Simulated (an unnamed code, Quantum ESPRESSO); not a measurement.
# PtS2 (P-3m1): zone-centre phonons, part 2 of 3

Wanted: the vibrations of PtS2 (P-3m1) at Γ, by two programs.

Quantum ESPRESSO 7.5; DFT LDA, scalar-relativistic, plane waves, PseudoDojo norm-conserving pseudopotentials.

So far. Step 2 (A probe with smearing): A gap of 0.85 eV opens on this mesh, so the crystal is taken as an insulator; the start stands at 3.4 GPa. Step 4 (Self-consistent run for the response): The cell stands at -0.0077 GPa, close enough for phonons. The relaxed cell has a = 3.559, c = 4.548 Å (conventional setting).

## (5) Zone-centre response

At q = 0 one unit cell holds all displacements; symmetry groups them into irreducible representations that are solved one by one. With smeared occupations no response to a homogeneous field can be asked.

File ph.in:

```
phonons
&inputph
   prefix = 'x'
   outdir = './tmp'
   fildyn = 'g.dyn'
   tr2_ph = 1.0d-18
   alpha_mix(1) = 0.4
   nmix_ph = 8
/
0.000000000000 0.000000000000 0.000000000000
```

On the command line:

```console
$ OMP_NUM_THREADS=1 mpirun -n 8 ph.x -nk 8 -in ph.in > ph.out
```

Output:

```text
[banners, grids, parts of the stress and lines that vanish by symmetry left out]
[banner, memory and clock lines left out]
Program PHONON v.7.5

     ./tmp/x.save/

     IMPORTANT: XC functional enforced from input :
     Exchange-correlation= PW
                           (   1   4   0   0   0   0   0)
     Any further DFT definition will be discarded
     Please, verify this is what you really want

     G-vector sticks info

     Reading collected, re-writing distributed wavefunctions in ./tmp/

     Number and degeneracy of irreps per q-point
       N         xq(1)         xq(2)         xq(3)   N irreps
       1   0.000000000   0.000000000   0.000000000       6
        1   2   1   1   2   2

     Calculation of q =    0.0000000   0.0000000   0.0000000

     phonons

     bravais-lattice index     =            4
     lattice parameter (alat)  =       6.7255  a.u.
     unit-cell volume          =     336.6464 (a.u.)^3
     number of atoms/cell      =            3
     number of atomic types    =            2
     kinetic-energy cut-off    =      84.0000  Ry
     charge density cut-off    =     336.0000  Ry
     convergence threshold     =      1.0E-18
     beta                      =       0.4000
     number of iterations used =            8
     Exchange-correlation= PW
                           (   1   4   0   0   0   0   0)

     celldm(1)=    6.72551  celldm(2)=    0.00000  celldm(3)=    1.27781
     celldm(4)=    0.00000  celldm(5)=    0.00000  celldm(6)=    0.00000

     crystal axes: (cart. coord. in units of alat)
               a(1) = (  1.0000  0.0000  0.0000 )
               a(2) = ( -0.5000  0.8660  0.0000 )
               a(3) = (  0.0000  0.0000  1.2778 )

     reciprocal axes: (cart. coord. in units 2 pi/alat)
               b(1) = (  1.0000  0.5774 -0.0000 )
               b(2) = (  0.0000  1.1547  0.0000 )
               b(3) = (  0.0000 -0.0000  0.7826 )

     Atoms inside the unit cell:

     Cartesian axes

     site n.  atom      mass           positions (alat units)
        1  Pt    195.0840   tau(    1) = (    0.00000    0.00000    0.00000  )
        2  S      32.0600   tau(    2) = (   -0.00000    0.57735    0.33356  )
        3  S      32.0600   tau(    3) = (    0.50000    0.28868    0.94425  )

     Computing dynamical matrix for
                    q = (   0.0000000   0.0000000   0.0000000 )

     13 Sym.Ops. (with q -> -q+G )

     G cutoff =  384.9729  (  34977 G-vectors)     FFT grid: ( 40, 40, 54)

     number of k points=   131  Gaussian smearing, width (Ry)=  0.0030

     PseudoPot. # 1 for Pt read from file:
     ./pseudo/Pt.upf
     Pseudo is Norm-conserving + core correction, Zval = 18.0
     Using radial grid of 1340 points,  8 beta functions with:
                l(1) =   0
                l(2) =   0
                l(3) =   1
                l(4) =   1
                l(5) =   2
                l(6) =   2
                l(7) =   3
                l(8) =   3

     PseudoPot. # 2 for S  read from file:
     ./pseudo/S.upf
     Pseudo is Norm-conserving + core correction, Zval =  6.0
     Using radial grid of 1132 points,  6 beta functions with:
                l(1) =   0
                l(2) =   0
                l(3) =   1
                l(4) =   1
                l(5) =   2
                l(6) =   2

     Mode symmetry, D_3d (-3m)  point group:

     Atomic displacements:
     There are    6 irreducible representations

     Representation     1      1 modes -  To be done

     Representation     2      2 modes -  To be done

     Representation     3      1 modes -  To be done

     Representation     4      1 modes -  To be done

     Representation     5      2 modes -  To be done

     Representation     6      2 modes -  To be done

     Alpha used in Ewald sum =   2.8000

     Representation #   1 mode #   1

     Self-consistent Calculation

     Pert. #  1: Fermi energy shift (Ry) =    -2.4072E-01    -6.4623E-27

      iter #   1   av.it.:   8.9
      thresh= 1.000E-02 alpha_mix =  0.400 |ddv_scf|^2 =  1.403E-05

     Pert. #  1: Fermi energy shift (Ry) =     2.5935E-01    -1.2925E-26

      iter #   2   av.it.:  14.3
      thresh= 3.746E-04 alpha_mix =  0.400 |ddv_scf|^2 =  3.911E-06

     Pert. #  1: Fermi energy shift (Ry) =     2.9060E-03    -1.2925E-26

      iter #   3   av.it.:  14.4
      thresh= 1.978E-04 alpha_mix =  0.400 |ddv_scf|^2 =  3.279E-07

     Pert. #  1: Fermi energy shift (Ry) =     5.1702E-02    -1.2925E-26

      iter #   4   av.it.:  14.0
      thresh= 5.726E-05 alpha_mix =  0.400 |ddv_scf|^2 =  2.864E-09

     Pert. #  1: Fermi energy shift (Ry) =     4.7428E-02    -1.2925E-26

      iter #   5   av.it.:  15.1
      thresh= 5.352E-06 alpha_mix =  0.400 |ddv_scf|^2 =  3.793E-11

     Pert. #  1: Fermi energy shift (Ry) =     4.6663E-02    -1.2925E-26

      iter #   6   av.it.:  14.2
      thresh= 6.159E-07 alpha_mix =  0.400 |ddv_scf|^2 =  7.028E-12

     Pert. #  1: Fermi energy shift (Ry) =     4.6249E-02    -1.2925E-26

      iter #   7   av.it.:  15.1
      thresh= 2.651E-07 alpha_mix =  0.400 |ddv_scf|^2 =  4.507E-14

     Pert. #  1: Fermi energy shift (Ry) =     4.6288E-02    -1.2925E-26

      iter #   8   av.it.:  15.5
      thresh= 2.123E-08 alpha_mix =  0.400 |ddv_scf|^2 =  1.558E-15

     Pert. #  1: Fermi energy shift (Ry) =     4.6292E-02    -1.2925E-26

      iter #   9   av.it.:  15.3
      thresh= 3.947E-09 alpha_mix =  0.400 |ddv_scf|^2 =  5.921E-17

     Pert. #  1: Fermi energy shift (Ry) =     4.6293E-02    -1.2925E-26

      iter #  10   av.it.:  15.6
      thresh= 7.695E-10 alpha_mix =  0.400 |ddv_scf|^2 =  2.563E-18

     Pert. #  1: Fermi energy shift (Ry) =     4.6293E-02    -1.2925E-26

      iter #  11   av.it.:  15.4
      thresh= 1.601E-10 alpha_mix =  0.400 |ddv_scf|^2 =  3.423E-20

     End of self-consistent calculation

     Convergence has been achieved

     Representation #   2 modes #   2   3

     Self-consistent Calculation
      iter #   1   av.it.:   8.3
      thresh= 1.000E-02 alpha_mix =  0.400 |ddv_scf|^2 =  2.301E-07
      iter #   2   av.it.:  15.6
      thresh= 4.796E-05 alpha_mix =  0.400 |ddv_scf|^2 =  1.323E-08
      iter #   3   av.it.:  15.9
      thresh= 1.150E-05 alpha_mix =  0.400 |ddv_scf|^2 =  6.752E-10
[...]
End of self-consistent calculation

     Convergence has been achieved

     Representation #   3 mode #   4

     Self-consistent Calculation
[...]
End of self-consistent calculation

     Convergence has been achieved

     Representation #   4 mode #   5

     Self-consistent Calculation
[...]
End of self-consistent calculation

     Convergence has been achieved

     Representation #   5 modes #   6   7

     Self-consistent Calculation
[...]
End of self-consistent calculation

     Convergence has been achieved

     Representation #   6 modes #   8   9

     Self-consistent Calculation
[...]
iter #   4   av.it.:  16.7
      thresh= 6.652E-06 alpha_mix =  0.400 |ddv_scf|^2 =  2.751E-10
      iter #   5   av.it.:  16.8
      thresh= 1.659E-06 alpha_mix =  0.400 |ddv_scf|^2 =  3.892E-12
      iter #   6   av.it.:  16.5
      thresh= 1.973E-07 alpha_mix =  0.400 |ddv_scf|^2 =  4.576E-13
      iter #   7   av.it.:  17.2
      thresh= 6.764E-08 alpha_mix =  0.400 |ddv_scf|^2 =  2.037E-15
      iter #   8   av.it.:  17.1
      thresh= 4.513E-09 alpha_mix =  0.400 |ddv_scf|^2 =  4.656E-17
      iter #   9   av.it.:  15.7
      thresh= 6.823E-10 alpha_mix =  0.400 |ddv_scf|^2 =  7.769E-18
      iter #  10   av.it.:  16.9
      thresh= 2.787E-10 alpha_mix =  0.400 |ddv_scf|^2 =  8.604E-20

     End of self-consistent calculation

     Convergence has been achieved

     Number of q in the star =    1
     List of q in the star:
          1   0.000000000   0.000000000   0.000000000

     Diagonalizing the dynamical matrix

     q = (    0.000000000   0.000000000   0.000000000 )

 **************************************************************************
     freq (    1) =       0.013747 [THz] =       0.458543 [cm-1]
     freq (    2) =       0.029346 [THz] =       0.978866 [cm-1]
     freq (    3) =       0.029346 [THz] =       0.978866 [cm-1]
     freq (    4) =       8.974319 [THz] =     299.351068 [cm-1]
     freq (    5) =       8.974319 [THz] =     299.351068 [cm-1]
     freq (    6) =       9.337052 [THz] =     311.450530 [cm-1]
     freq (    7) =       9.337052 [THz] =     311.450530 [cm-1]
     freq (    8) =       9.741207 [THz] =     324.931699 [cm-1]
     freq (    9) =      10.092036 [THz] =     336.634097 [cm-1]
 **************************************************************************

     Mode symmetry, D_3d (-3m)  point group:

     freq (   1-   1) =          0.5  [cm-1]   --> A_2u L_2'       I
     freq (   2-   3) =          1.0  [cm-1]   --> E_u  L_3'       I
     freq (   4-   5) =        299.4  [cm-1]   --> E_g  L_3        R
     freq (   6-   7) =        311.5  [cm-1]   --> E_u  L_3'       I
     freq (   8-   8) =        324.9  [cm-1]   --> A_2u L_2'       I
     freq (   9-   9) =        336.6  [cm-1]   --> A_1g L_1        R
```

This step gave:

- largest acoustic frequency at the zone centre before the sum rule: 0.98 cm⁻¹
- highest optical zone-centre mode (no LO-TO term): 336.6 cm⁻¹
- lowest optical zone-centre mode: 299.4 cm⁻¹

The acoustic modes at Γ come out as far as 1.0 cm⁻¹ from zero, where they should vanish, a small numerical error.

## (6) Zone-centre analysis

A rigid shift of the crystal must cost nothing, but grids and finite bases break this; the acoustic sum rule is imposed before the matrix is diagonalised again.

File dynmat.in:

```
&input
   fildyn = 'g.dyn'
   asr = 'crystal'
   fileig = 'dynmat.eig'
/
```

On the command line:

```console
$ dynmat.x -in dynmat.in > dynmat.out
```

Output:

```text
[banner, memory and clock lines left out]
Program DYNMAT v.7.5

     Reading Dynamical Matrix from file g.dyn
     ...Force constants read
     ...epsilon and Z* not read (not found on file)
     Acoustic Sum Rule: || Z*(ASR) - Z*(orig)|| =    0.000000E+00
     Acoustic Sum Rule: ||dyn(ASR) - dyn(orig)||=    1.139545E-05
     A direction for q was not specified:TO-LO splitting will be absent

     Polarizability (A^3 units)
     multiply by 1.000000 for Clausius-Mossotti correction
         0.000000    0.000000    0.000000
         0.000000    0.000000    0.000000
         0.000000    0.000000    0.000000

     IR activities are in (D/A)^2/amu units

# mode   [cm-1]    [THz]      IR
    1     -0.00   -0.0000    0.0000
    2     -0.00   -0.0000    0.0000
    3     -0.00   -0.0000    0.0000
    4    299.35    8.9743    0.0000
    5    299.35    8.9743    0.0000
    6    311.45    9.3371    0.0000
    7    311.45    9.3371    0.0000
    8    324.93    9.7412    0.0000
    9    336.63   10.0920    0.0000

[end of the log left out, with the tail of the file of modes that dynmat.x writes under the same name]
```

Unit eigenvectors of the mass-weighted matrix after the sum rule; no LO-TO term. Modes at Γ, with each element's share of the kinetic energy:

```tsv
mode	frequency (cm⁻¹)	symmetry	Pt %	S %
1	0.0	acoustic	75	25
2	0.0	acoustic	75	25
3	0.0	acoustic	75	25
4	299.4	Eg	0	100
5	299.4	Eg	0	100
6	311.4	Eu	25	75
7	311.4	Eu	25	75
8	324.9	A2u	25	75
9	336.6	A1g	0	100
```

Displacements in mode 5 (299.4 cm⁻¹), the largest set to 1:
```
Pt1  0.00  0.00  0.00
S2   0.26  1.00  0.00
S3  -0.26 -1.00  0.00
```

Displacements in mode 8 (324.9 cm⁻¹), the largest set to 1:
```
Pt1  0.00  0.00 -0.33
S2   0.00  0.00  1.00
S3   0.00  0.00  1.00
```

The rule moves no optical mode by more than 0.1 cm⁻¹.

## (7) Sum rules set otherwise (asr no)

Without the rule the raw error of the acoustic modes shows.

File dynmat.in:

```
&input
   fildyn = 'g.dyn'
   asr = 'no'
   fileig = 'dynmat.eig'
/
```

On the command line:

```console
$ dynmat.x -in dynmat.in > dynmat.out
```

Output:

```text
[banner, memory and clock lines left out]
Program DYNMAT v.7.5

     Reading Dynamical Matrix from file g.dyn
     ...Force constants read
     ...epsilon and Z* not read (not found on file)
     A direction for q was not specified:TO-LO splitting will be absent

     Polarizability (A^3 units)
     multiply by 1.000000 for Clausius-Mossotti correction
         0.000000    0.000000    0.000000
         0.000000    0.000000    0.000000
         0.000000    0.000000    0.000000

     IR activities are in (D/A)^2/amu units

# mode   [cm-1]    [THz]      IR
    1      0.46    0.0138    0.0000
    2      0.98    0.0293    0.0000
    3      0.98    0.0293    0.0000
    4    299.35    8.9743    0.0000
    5    299.35    8.9743    0.0000
    6    311.45    9.3371    0.0000
    7    311.45    9.3371    0.0000
    8    324.93    9.7412    0.0000
    9    336.63   10.0920    0.0000

[cm-1]
[end of the log left out, with the tail of the file of modes that dynmat.x writes under the same name]
```

Zone-centre frequencies as printed; negative means imaginary. Modes:

```tsv
mode	frequency (cm⁻¹)
1	0.46
2	0.98
3	0.98
4	299.4
5	299.4
6	311.4
7	311.4
8	324.9
9	336.6
```

Against the first rule no mode moves by more than 1.0 cm⁻¹.

## (8) Sum rules set otherwise: a sum rule for molecules or wires on a crystal

This rule also removes rotations, which suits wires and not a crystal; it is tried to see the harm.

File dynmat.in:

```
&input
   fildyn = 'g.dyn'
   asr = 'one-dim'
   fileig = 'dynmat.eig'
/
```

On the command line:

```console
$ dynmat.x -in dynmat.in > dynmat.out
```

Output:

```text
[banner, memory and clock lines left out]
Program DYNMAT v.7.5

     Reading Dynamical Matrix from file g.dyn
     ...Force constants read
     ...epsilon and Z* not read (not found on file)
asr rotation axis in 1D system=    3
     Acoustic Sum Rule: || Z*(ASR) - Z*(orig)|| =    0.000000E+00
     Acoustic Sum Rule: ||dyn(ASR) - dyn(orig)||=    4.353306E-01
     A direction for q was not specified:TO-LO splitting will be absent

     Polarizability (A^3 units)
     multiply by 1.000000 for Clausius-Mossotti correction
         0.000000    0.000000    0.000000
         0.000000    0.000000    0.000000
         0.000000    0.000000    0.000000

     IR activities are in (D/A)^2/amu units

# mode   [cm-1]    [THz]      IR
    1     -0.00   -0.0000    0.0000
    2     -0.00   -0.0000    0.0000
    3     -0.00   -0.0000    0.0000
    4      0.00    0.0000    0.0000
    5    299.35    8.9743    0.0000
    6    311.45    9.3371    0.0000
    7    324.93    9.7412    0.0000
    8    333.66   10.0029    0.0000
    9    336.63   10.0920    0.0000

[end of the log left out, with the tail of the file of modes that dynmat.x writes under the same name]
```

The run ended normally, but on settings that are not sound.

The fault: a sum rule for molecules or wires on a crystal; 1 optical mode is projected out to zero frequency, as if it were a rotation.

For a crystal the rule has to be 'simple' or 'crystal'.

Zone-centre frequencies as printed; negative means imaginary. Modes:

```tsv
mode	frequency (cm⁻¹)
1	0
2	0
3	0
4	0
5	299.4
6	311.4
7	324.9
8	333.7
9	336.6
```

[end of part 2 of 3]

[Host names and launcher messages were left out of these logs when they were recorded.]

[Logs are printed without paths, hosts, clocks, repeated set-up lines and the standing remarks that a program may print on its own settings, such as how far it seeks lower states.]

[Hosts, paths, dates, database ids (printed as entryN), source tags and the programs' standing remarks are cut or masked in the printed files.]
